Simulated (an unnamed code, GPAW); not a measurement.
# Cost against accuracy in the optics of GeI2 (model structure), part 2 of 2

Settings are changed, step by step, from a base run on GeI2 (model structure). The cell was made here by substitution or stacking, whether or not such a phase is known. The cell is first relaxed with the unnamed code.

GPAW 26.7.0; DFT, PBE, plane-wave PAW (GPAW data sets), scalar-relativistic, RPA, optical limit.

So far. Step 6 (Broadening, 0.02 eV): The static polarisability hardly moves (3.525 to 3.530 Å).

## Step 9: Scissors of 2 eV (continued)

The absorbance of the free sheet has structure finer than the step of the table below, so its rows give means over 0.5 eV, whole bins alone (the curve runs from 0 to 16.3 eV). Peaks (eV: height): base run 4.02: 16.8, 5.17: 13.9, 8.21: 8.38; scissors of 2 eV 6.02: 23.3, 7.15: 18.6, 10.24: 10.3.

The runs together. The absorbance of the free sheet by photon energy; means over each step:

| photon energy (eV) | base run (%) | scissors of 2 eV (%) |
| --- | --- | --- |
| 0.5 | 0.0121 | 0.00326 |
| 1.0 | 0.0520 | 0.0129 |
| 1.5 | 0.149 | 0.0310 |
| 2.0 | 0.429 | 0.0618 |
| 2.5 | 2.07 | 0.114 |
| 3.0 | 8.31 | 0.208 |
| 3.5 | 13.7 | 0.396 |
| 4.0 | 16.2 | 0.899 |
| 4.5 | 13.6 | 3.66 |
| 5.0 | 12.3 | 13.0 |
| 5.5 | 7.68 | 20.0 |
| 6.0 | 3.25 | 22.6 |
| 6.5 | 3.02 | 18.8 |
| 7.0 | 2.96 | 16.7 |
| 7.5 | 4.87 | 10.5 |
| 8.0 | 7.55 | 4.40 |
| 8.5 | 7.33 | 3.98 |
| 9.0 | 6.34 | 3.83 |
| 9.5 | 5.71 | 6.14 |
| 10.0 | 6.40 | 9.36 |
| 10.5 | 6.14 | 9.05 |
| 11.0 | 5.35 | 7.78 |
| 11.5 | 5.58 | 6.97 |
| 12.0 | 6.21 | 7.73 |
| 12.5 | 4.79 | 7.40 |
| 13.0 | 3.85 | 6.42 |
| 13.5 | 3.52 | 6.64 |
| 14.0 | 3.27 | 7.43 |
| 14.5 | 2.95 | 5.75 |
| 15.0 | 2.56 | 4.60 |
| 15.5 | 2.64 | 4.17 |
| 16.0 | 3.89 | 3.86 |

The static polarisability goes from 3.52 to 2.46 Å and the strongest peak goes from 4.01 to 6.00 eV.

## Step 10: Coarser mesh, 12×12×1

A change of the response mesh tests the sum over the zone.

This step: DFT, PBE, plane-wave PAW (GPAW data sets), scalar-relativistic, bands at fixed density (GPAW 26.7.0).

nscf.py

```python
from ase.dft.bandgap import bandgap
from gpaw import GPAW, FermiDirac

calc = GPAW('gs.gpw').fixed_density(kpts={'size': (12, 12, 1), 'gamma': True}, nbands=61, convergence={'bands': 55},
                                    occupations=FermiDirac(0.001), txt='nscf.txt')
print('gap (eV)', bandgap(calc, output=None)[0])
print('direct gap (eV)', bandgap(calc, direct=True, output=None)[0])
print('top band over the Fermi level (eV)', min(calc.get_eigenvalues(kpt=k)[54] for k in range(len(calc.get_ibz_k_points()))) - calc.get_fermi_level())
calc.write('full.gpw', mode='all')
```

Launch:

```
$ OMP_NUM_THREADS=1 python nscf.py
```

This step gave:

```
gap on the k-mesh      : 2.127 eV
direct gap on the mesh : 2.563 eV
```

## Step 11: Dielectric function on the coarser mesh, 12×12×1

This step: DFT, PBE, plane-wave PAW (GPAW data sets), scalar-relativistic, RPA, optical limit (GPAW 26.7.0).

df.py

```python
from gpaw.response.df import DielectricFunction

df = DielectricFunction('full.gpw', frequencies={'type': 'nonlinear', 'domega0': 0.03, 'omega2': 8},
                        ecut=80,
                        eta=0.15,
                        nbands=55,
                        truncation='2D',
                        txt='df.txt')
for direction in ['x']:
    df.get_polarizability(xc='RPA', direction=direction, filename=f'df_{direction}.csv')
```

Launch:

```
$ OMP_NUM_THREADS=1 python df.py
```

Read-outs, printed or worked out from the files:

- static polarisability along x: 3.526 Å

The sum runs over mesh points 0.14 Å⁻¹ apart with no interpolation, so peaks are partly noise of the mesh and static values carry its error.

The absorbance of the free sheet has structure finer than the step of the table below, so its rows give means over 0.5 eV, whole bins alone (the curve runs from 0 to 16.3 eV). Peaks (eV: height): base run 4.02: 16.8, 5.17: 13.9, 8.21: 8.38; dielectric function on the coarser mesh, 12×12×1 3.89: 16.4, 5.17: 13.9, 8.21: 8.45.

The runs together. Absorbance of the free sheet against photon energy; means over each step:

| photon energy (eV) | base run (%) | dielectric function on the coarser mesh, 12×12×1 (%) |
| --- | --- | --- |
| 0.5 | 0.0121 | 0.0121 |
| 1.0 | 0.0520 | 0.0520 |
| 1.5 | 0.149 | 0.150 |
| 2.0 | 0.429 | 0.431 |
| 2.5 | 2.07 | 2.08 |
| 3.0 | 8.31 | 8.28 |
| 3.5 | 13.7 | 13.8 |
| 4.0 | 16.2 | 16.1 |
| 4.5 | 13.6 | 13.4 |
| 5.0 | 12.3 | 12.5 |
| 5.5 | 7.68 | 7.64 |
| 6.0 | 3.25 | 3.25 |
| 6.5 | 3.02 | 2.92 |
| 7.0 | 2.96 | 3.07 |
| 7.5 | 4.87 | 4.79 |
| 8.0 | 7.55 | 7.70 |
| 8.5 | 7.33 | 7.12 |
| 9.0 | 6.34 | 6.55 |
| 9.5 | 5.71 | 5.54 |
| 10.0 | 6.40 | 6.51 |
| 10.5 | 6.14 | 6.16 |
| 11.0 | 5.35 | 5.29 |
| 11.5 | 5.58 | 5.59 |
| 12.0 | 6.21 | 6.21 |
| 12.5 | 4.79 | 4.78 |
| 13.0 | 3.85 | 3.83 |
| 13.5 | 3.52 | 3.58 |
| 14.0 | 3.27 | 3.23 |
| 14.5 | 2.95 | 2.93 |
| 15.0 | 2.56 | 2.58 |
| 15.5 | 2.64 | 2.65 |
| 16.0 | 3.89 | 3.89 |

The static polarisability hardly moves (3.525 to 3.526 Å).

## Step 12: Result

Missteps, static runs and runs along another axis are left out of this table.

Results by setting:

| no. | run | static polarisability along x (Å) |
| --- | --- | --- |
| 1 | dielectric function, RPA | 3.525 |
| 2 | broadening, 0.02 eV (k not converged) | 3.530 |
| 3 | tetrahedron sum | 3.299 |
| 4 | scissors of 2 eV | 2.465 |
| 5 | dielectric function on the coarser mesh, 12×12×1 (k not converged) | 3.526 |

## Step 13: Outcome

| Item | Value |
| --- | --- |
| static polarisability along x | 3.52 Å |
| strongest absorbance peak | 4.01 eV |
| peak absorbance | 16.8 % |

What this shows: The static polarisability, missteps apart, moves most in “scissors of 2 eV” (-30 %) and “tetrahedron sum” (-6 %). It changes by under 1 % in “broadening, 0.02 eV” and “dielectric function on the coarser mesh, 12×12×1”. In the base run the highest peak of the absorbance is 16.8 % of normally incident light, at 4.01 eV (E ∥ x, up to 16 eV). Across the runs of step 12 the static polarisability along x runs from 2.46 Å (scissors of 2 eV) to 3.53 Å (broadening, 0.02 eV (k not converged)). Excitons and phonon-assisted transitions are missing; PBE gaps are as a rule too small, which pulls the onset down and the polarisability up. Spin-orbit coupling is left out although heavy atoms are present. The sum runs over mesh points, so small or evenly spaced maxima can still be ripples of the mesh. The curves end at 16 eV, about where the summed bands run out. GPAW gives the polarisability directly, with the Coulomb interaction cut off across the sheet.

[Machine, clock and banner lines and Python warnings are left out of the logs.]

[Logs are printed without paths, hosts, clocks, repeated set-up lines and the standing remarks that a program may print on its own settings, such as how far it seeks lower states.]

[Hosts, paths, dates, database ids (printed as entryN), source tags and the programs' standing remarks are cut or masked in the printed files.]
